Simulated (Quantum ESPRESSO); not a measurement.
# Angle-resolved view of bilayer T-SnS2

Aim: the bands that angle-resolved photoemission would see on bilayer T-SnS2, and the vacuum level.

Program: Quantum ESPRESSO 7.5. Level of theory: DFT, PBEsol, plane waves, ultrasoft GBRV pseudopotentials, scalar-relativistic, in the first sound run; inputs show where later runs differ. Results are calculated unless marked as measured.

## Step 1: Set-up

It takes space group P6_3mc (No. 186, hexagonal). The conventional cell has a = 3.676 Å, b = 3.676 Å, c = 12.339 Å, α = 90.00°, β = 90.00°, γ = 120.00°. Nearest to Sn lie 6 S at 2.58 Å. Nearest to S lie 3 Sn at 2.58 Å. Nearest to S lie 3 Sn at 2.58 Å. Farther neighbours and most contacts between anions are not listed.

## Step 2: The crystal that the slab is cut from

The crystal itself, as given and without relaxation, is the reference for what the surface changes.

The input, scf.in:

```
&control
  calculation = 'scf'
  prefix = 'pes'
  outdir = './tmp'
  pseudo_dir = './pp'
  tprnfor = .true.
  tstress = .true.
/
&system
  ibrav = 0
  nat = 6
  ntyp = 2
  ecutwfc = 40.0
  ecutrho = 200.0
  occupations = 'smearing'
  nbnd = 30
  smearing = 'fd'
  degauss = 0.00147
/
&electrons
  conv_thr = 6e-09
  mixing_beta = 0.5
  electron_maxstep = 120
/
ATOMIC_SPECIES
Sn 118.7100 sn_pbesol_v1.4.uspp.F.UPF
S 32.0600 s_pbesol_v1.4.uspp.F.UPF
CELL_PARAMETERS angstrom
 3.675846880 0.000000000 0.000000000
 -1.837923440 3.183376779 0.000000000
 0.000000000 0.000000000 12.338948620
ATOMIC_POSITIONS crystal
Sn 0.666666667 0.333333333 0.125010070
Sn 0.333333333 0.666666667 0.625010070
S 0.000000000 0.000000000 0.506587810
S 0.000000000 0.000000000 0.006587810
S 0.333333333 0.666666667 0.243404120
S 0.666666667 0.333333333 0.743404120
K_POINTS automatic
6 6 2 0 0 0
```

Command:

```bash
OMP_NUM_THREADS=1 mpirun -n 8 pw.x -nk 8 -in scf.in > scf.out
```

The log of the run:

```text
Program PWSCF v.7.5 starts

     This program is part of the open-source Quantum ESPRESSO suite
     for quantum simulation of materials; please cite
         "P. Giannozzi et al., J. Phys.:Condens. Matter 21 395502 (2009);
         "P. Giannozzi et al., J. Phys.:Condens. Matter 29 465901 (2017);
         "P. Giannozzi et al., J. Chem. Phys. 152 154105 (2020);
          URL
     in publications or presentations arising from this work. More details at

     Parallel version (MPI & OpenMP), running on       8 processor cores
     Number of MPI processes:                 8
     Threads/MPI process:                     1

     MPI processes distributed on     1 nodes
     560669 MiB available memory on the printing compute node when the environment starts

     Current dimensions of program PWSCF are:
     Max number of different atomic species (ntypx) = 10
     Max number of k-points (npk) =  40000
     Max angular momentum in pseudopotentials (lmaxx) =  4
     Message from routine setup:
     using ibrav=0 with symmetry is DISCOURAGED, use correct ibrav instead

     K-points division:     npool     =       8
     Subspace diagonalization in iterative solution of the eigenvalue problem:
     a serial algorithm will be used

     G-vector sticks info
     --------------------
     sticks:   dense  smooth     PW     G-vecs:    dense   smooth      PW
     Sum         673     517    163                46569    33105    5529

     Using Slab Decomposition

     bravais-lattice index     =            0
     lattice parameter (alat)  =       6.9463  a.u.
     unit-cell volume          =     974.3617 (a.u.)^3
     number of atoms/cell      =            6
     number of atomic types    =            2
     number of electrons       =        52.00
     number of Kohn-Sham states=           30
     kinetic-energy cutoff     =      40.0000  Ry
     charge density cutoff     =     200.0000  Ry
     scf convergence threshold =      6.0E-09
     mixing beta               =       0.5000
     number of iterations used =            8  plain     mixing
     Exchange-correlation= SLA  PW   PSX  PSC
                           (   1   4  10   8   0   0   0)

     celldm(1)=   6.946344  celldm(2)=   0.000000  celldm(3)=   0.000000
     celldm(4)=   0.000000  celldm(5)=   0.000000  celldm(6)=   0.000000

     crystal axes: (cart. coord. in units of alat)
               a(1) = (   1.000000   0.000000   0.000000 )
               a(2) = (  -0.500000   0.866025   0.000000 )
               a(3) = (   0.000000   0.000000   3.356763 )

     reciprocal axes: (cart. coord. in units 2 pi/alat)
               b(1) = (  1.000000  0.577350 -0.000000 )
               b(2) = (  0.000000  1.154701  0.000000 )
               b(3) = (  0.000000 -0.000000  0.297906 )

     PseudoPot. # 1 for Sn read from file:
     ./pp/sn_pbesol_v1.4.uspp.F.UPF
     Pseudo is Ultrasoft + core correction, Zval = 14.0
     Generated by new atomic code, or converted to UPF format
     Using radial grid of  891 points,  6 beta functions with:
                l(1) =   0
                l(2) =   0
                l(3) =   1
                l(4) =   1
                l(5) =   2
                l(6) =   2
     Q(r) pseudized with  8 coefficients,  rinner =    1.350   1.350   1.350
                                                       1.350   1.350

     PseudoPot. # 2 for S  read from file:
     ./pp/s_pbesol_v1.4.uspp.F.UPF
     Pseudo is Ultrasoft + core correction, Zval =  6.0
     Generated by new atomic code, or converted to UPF format
     Using radial grid of  907 points,  6 beta functions with:
                l(1) =   0
                l(2) =   0
                l(3) =   1
                l(4) =   1
                l(5) =   2
                l(6) =   2
     Q(r) pseudized with  8 coefficients,  rinner =    1.300   1.300   1.300
                                                       1.300   1.300

     atomic species   valence    mass     pseudopotential
     Sn               14.00   118.71000     Sn( 1.00)
     S                 6.00    32.06000     S ( 1.00)

     12 Sym. Ops. (no inversion) found ( 6 have fractional translation)

   Cartesian axes

     site n.     atom                  positions (alat units)
         1        Sn     tau(   1) = (   0.5000000   0.2886751   0.4196292  )
         2        Sn     tau(   2) = (  -0.0000000   0.5773503   2.0980110  )
         3        S      tau(   3) = (   0.0000000   0.0000000   1.7004955  )
         4        S      tau(   4) = (   0.0000000   0.0000000   0.0221137  )
         5        S      tau(   5) = (  -0.0000000   0.5773503   0.8170501  )
         6        S      tau(   6) = (   0.5000000   0.2886751   2.4954318  )

     number of k points=    14  Fermi-Dirac smearing, width (Ry)=  0.0015
                       cart. coord. in units 2pi/alat
        k(    1) = (   0.0000000   0.0000000   0.0000000), wk =   0.0277778
        k(    2) = (   0.0000000   0.0000000  -0.1489530), wk =   0.0277778
        k(    3) = (   0.0000000   0.1924501   0.0000000), wk =   0.1666667
        k(    4) = (   0.0000000   0.1924501  -0.1489530), wk =   0.1666667
        k(    5) = (   0.0000000   0.3849002   0.0000000), wk =   0.1666667
        k(    6) = (   0.0000000   0.3849002  -0.1489530), wk =   0.1666667
        k(    7) = (   0.0000000  -0.5773503   0.0000000), wk =   0.0833333
        k(    8) = (   0.0000000  -0.5773503  -0.1489530), wk =   0.0833333
        k(    9) = (   0.1666667   0.2886751   0.0000000), wk =   0.1666667
        k(   10) = (   0.1666667   0.2886751  -0.1489530), wk =   0.1666667
        k(   11) = (   0.1666667   0.4811252   0.0000000), wk =   0.3333333
        k(   12) = (   0.1666667   0.4811252  -0.1489530), wk =   0.3333333
        k(   13) = (   0.3333333   0.5773503   0.0000000), wk =   0.0555556
        k(   14) = (   0.3333333   0.5773503  -0.1489530), wk =   0.0555556

     Dense  grid:    46569 G-vectors     FFT dimensions: (  32,  32, 108)

     Smooth grid:    33105 G-vectors     FFT dimensions: (  27,  27,  96)

     Estimated max dynamical RAM per process >      61.29 MB

     Estimated total dynamical RAM >     410.73 MB

     Initial potential from superposition of free atoms

     starting charge      49.9998, renormalised to      52.0000
     Starting wfcs are   34 randomized atomic wfcs

     total cpu time spent up to now is        0.6 secs

     per-process dynamical memory:    52.7 Mb

     Self-consistent Calculation

     iteration #  1     ecut=    40.00 Ry     beta= 0.50
     Davidson diagonalization with overlap
     ethr =  1.00E-02,  avg # of iterations =  3.0

[...]
ethr =  7.02E-06,  avg # of iterations =  5.3

     total cpu time spent up to now is        3.1 secs

     total energy              =    -414.04372023 Ry
     estimated scf accuracy    <       0.00165681 Ry

     iteration #  6     ecut=    40.00 Ry     beta= 0.50
     Davidson diagonalization with overlap
     ethr =  3.19E-06,  avg # of iterations =  2.1

     total cpu time spent up to now is        3.5 secs

     total energy              =    -414.04413861 Ry
     estimated scf accuracy    <       0.00002347 Ry

     iteration #  7     ecut=    40.00 Ry     beta= 0.50
     Davidson diagonalization with overlap
     ethr =  4.51E-08,  avg # of iterations =  7.4

     total cpu time spent up to now is        4.3 secs

     total energy              =    -414.04416942 Ry
     estimated scf accuracy    <       0.00006317 Ry

     iteration #  8     ecut=    40.00 Ry     beta= 0.50
     Davidson diagonalization with overlap
     ethr =  4.51E-08,  avg # of iterations =  2.0

     total cpu time spent up to now is        4.7 secs

     total energy              =    -414.04416615 Ry
     estimated scf accuracy    <       0.00001625 Ry

     iteration #  9     ecut=    40.00 Ry     beta= 0.50
     Davidson diagonalization with overlap
     ethr =  3.13E-08,  avg # of iterations =  3.4

     total cpu time spent up to now is        5.2 secs

     total energy              =    -414.04417058 Ry
     estimated scf accuracy    <       0.00000007 Ry

     iteration # 10     ecut=    40.00 Ry     beta= 0.50
     Davidson diagonalization with overlap
     ethr =  1.37E-10,  avg # of iterations =  9.7

     total cpu time spent up to now is        6.4 secs

     total energy              =    -414.04417086 Ry
     estimated scf accuracy    <       0.00000142 Ry

     iteration # 11     ecut=    40.00 Ry     beta= 0.50
     Davidson diagonalization with overlap
     ethr =  1.37E-10,  avg # of iterations =  4.2

     total cpu time spent up to now is        6.9 secs

     total energy              =    -414.04417100 Ry
     estimated scf accuracy    <       0.00000007 Ry

     iteration # 12     ecut=    40.00 Ry     beta= 0.50
     Davidson diagonalization with overlap
     ethr =  1.37E-10,  avg # of iterations =  3.0

     total cpu time spent up to now is        7.3 secs

     End of self-consistent calculation

          k = 0.0000 0.0000 0.0000 (  4145 PWs)   bands (ev):

   -15.1950 -15.1950 -15.1950 -15.1950 -15.1555 -15.1554 -15.1282 -15.1282
   -15.1282 -15.1282  -8.0191  -7.9235  -6.2617  -6.0479   0.2663   0.9806
     4.0240   4.9393   4.9393   5.0018   5.0018   5.3233   5.3233   5.3971
     5.3971   5.4917   7.4499   8.4280   9.1259   9.2078

          k = 0.0000 0.0000-0.1490 (  4054 PWs)   bands (ev):

   -15.1950 -15.1950 -15.1950 -15.1950 -15.1555 -15.1555 -15.1282 -15.1282
   -15.1282 -15.1282  -7.9735  -7.9735  -6.1539  -6.1539   0.5865   0.5865
     4.7081   4.7081   4.9677   4.9677   4.9677   4.9677   5.3630   5.3630
     5.3630   5.3630   8.0279   8.0279   9.1658   9.1658

          k = 0.0000 0.1925 0.0000 (  4138 PWs)   bands (ev):

   -15.2122 -15.2122 -15.1814 -15.1814 -15.1454 -15.1453 -15.1354 -15.1354
   -15.1257 -15.1257  -7.7156  -7.6217  -6.0427  -5.8443   0.2528   0.6839
     3.1677   3.4563   4.1848   4.2575   4.3380   4.3929   4.5029   5.4089
     5.4907   5.5315   8.3417   8.4542   9.9443  10.2370

          k = 0.0000 0.1925-0.1490 (  4126 PWs)   bands (ev):

   -15.2122 -15.2122 -15.1814 -15.1814 -15.1453 -15.1453 -15.1354 -15.1354
   -15.1257 -15.1257  -7.6708  -7.6708  -5.9424  -5.9424   0.4606   0.4606
     3.2758   3.2758   4.2764   4.2764   4.2958   4.2958   5.0374   5.0374
     5.4720   5.4720   8.4096   8.4096  10.1202  10.1202

          k = 0.0000 0.3849 0.0000 (  4148 PWs)   bands (ev):

   -15.2518 -15.2518 -15.1668 -15.1667 -15.1569 -15.1568 -15.1129 -15.1129
   -15.1078 -15.1078  -6.8884  -6.8043  -5.6109  -5.4754  -0.5272  -0.4702
     1.6382   1.8262   3.1780   3.4536   3.5410   3.7804   4.6646   5.2338
     5.3654   5.4153   7.3924   7.6549  10.1690  10.5683

          k = 0.0000 0.3849-0.1490 (  4160 PWs)   bands (ev):

   -15.2518 -15.2518 -15.1667 -15.1667 -15.1569 -15.1569 -15.1129 -15.1129
[...]
5.3255   5.3255   7.5423   7.5423  10.3467  10.3467

          k = 0.0000-0.5774 0.0000 (  4150 PWs)   bands (ev):

[...]
5.2453   5.3279   6.8678   7.1585  10.0337  10.3133

          k = 0.0000-0.5774-0.1490 (  4152 PWs)   bands (ev):

[...]
5.2278   5.2278   7.0821   7.0821  10.1324  10.1324

          k = 0.1667 0.2887 0.0000 (  4171 PWs)   bands (ev):

[...]
4.8992   5.5373   8.2565   8.4585  10.9136  11.0825

          k = 0.1667 0.2887-0.1490 (  4176 PWs)   bands (ev):

[...]
5.3617   5.3617   8.3590   8.3590  10.8976  10.8977

          k = 0.1667 0.4811 0.0000 (  4172 PWs)   bands (ev):

[...]
5.1082   5.2541   7.8280   8.0258  10.9111  11.3661

          k = 0.1667 0.4811-0.1490 (  4172 PWs)   bands (ev):

[...]
-15.0970 -15.0970  -6.2000  -6.2000  -5.4291  -5.4291  -1.1501  -1.1501
     1.4489   1.4489   2.4612   2.4612   3.2746   3.2746   4.5766   4.5766
     5.2308   5.2308   7.9394   7.9394  11.1047  11.1047

          k = 0.3333 0.5774 0.0000 (  4191 PWs)   bands (ev):

   -15.2188 -15.2187 -15.2187 -15.2187 -15.1260 -15.1260 -15.1260 -15.1260
   -15.1057 -15.1057  -5.5924  -5.5868  -5.5868  -5.5822  -1.5125  -1.5125
     1.7316   1.8481   1.8481   2.0449   2.3613   2.3613   4.5178   4.8333
     4.8333   5.2185   8.2314   8.2314  11.1049  11.5238

          k = 0.3333 0.5774-0.1490 (  4164 PWs)   bands (ev):

   -15.2187 -15.2187 -15.2187 -15.2187 -15.1260 -15.1260 -15.1260 -15.1260
   -15.1057 -15.1057  -5.5873  -5.5873  -5.5868  -5.5868  -1.5128  -1.5128
     1.8748   1.8748   1.8830   1.8830   2.3110   2.3110   4.8691   4.8691
     4.8712   4.8712   8.1637   8.1637  11.6510  11.6929

     the Fermi energy is     6.3343 ev

!    total energy              =    -414.04417102 Ry
     estimated scf accuracy    <          5.3E-09 Ry
     smearing contrib. (-TS)   =      -0.00000000 Ry
     internal energy E=F+TS    =    -414.04417102 Ry

     The total energy is F=E-TS. E is the sum of the following terms:
     one-electron contribution =    -206.30789822 Ry
     hartree contribution      =     131.62984912 Ry
     xc contribution           =    -118.64871791 Ry
     ewald contribution        =    -220.71740401 Ry

     convergence has been achieved in  12 iterations

     Forces acting on atoms (cartesian axes, Ry/au):

     atom    1 type  1   force =     0.00000000    0.00000000    0.00002626
     atom    2 type  1   force =     0.00000000   -0.00000000    0.00002626
     atom    3 type  2   force =     0.00000000    0.00000000   -0.00168400
     atom    4 type  2   force =     0.00000000    0.00000000   -0.00168400
     atom    5 type  2   force =     0.00000000    0.00000000    0.00165774
     atom    6 type  2   force =     0.00000000    0.00000000    0.00165774

     Total force =     0.003342     Total SCF correction =     0.000205

     Computing stress (Cartesian axis) and pressure

          total   stress  (Ry/bohr**3)                   (kbar)     P=       -6.15
  -0.00006246  -0.00000000  -0.00000000           -9.19       -0.00       -0.00
   0.00000000  -0.00006246  -0.00000000            0.00       -9.19       -0.00
   0.00000000   0.00000000  -0.00000040            0.00        0.00       -0.06

     XML data file, charge density, pseudopotentials, collected wavefunctions

     Called by init_run:

     Called by electrons:

     Called by c_bands:

     Called by *egterg:

     Called by h_psi:
                                        0.00s GPU  (     126 calls)

     General routines

     Parallel routines

=------------------------------------------------------------------------------=
   JOB DONE.
=------------------------------------------------------------------------------=
```

The job ended after 8.4 s (8 MPI ranks of Arm Neoverse V2, shared host).

This step gave:

* free energy: -5633.3579 eV
* Fermi energy: 6.334 eV
* pressure: -0.615 GPa
* gap on the k-mesh: 1.331 eV

At this level the gap is 1.33 eV on the k-mesh of the self-consistent run, which can miss the band edges.

[end of part 1 of 12]

[Logs are printed without paths, hosts, clocks, repeated set-up lines and the standing remarks that a program may print on its own settings, such as how far it seeks lower states.]

[Hosts, paths, dates, database ids (printed as entryN), source tags and the programs' standing remarks are cut or masked in the printed files.]

[Maps of the electrostatic potential energy from the unnamed code leave out the sawtooth potential of an applied field or a dipole correction, so their vacuum need not be flat; work functions include it.]
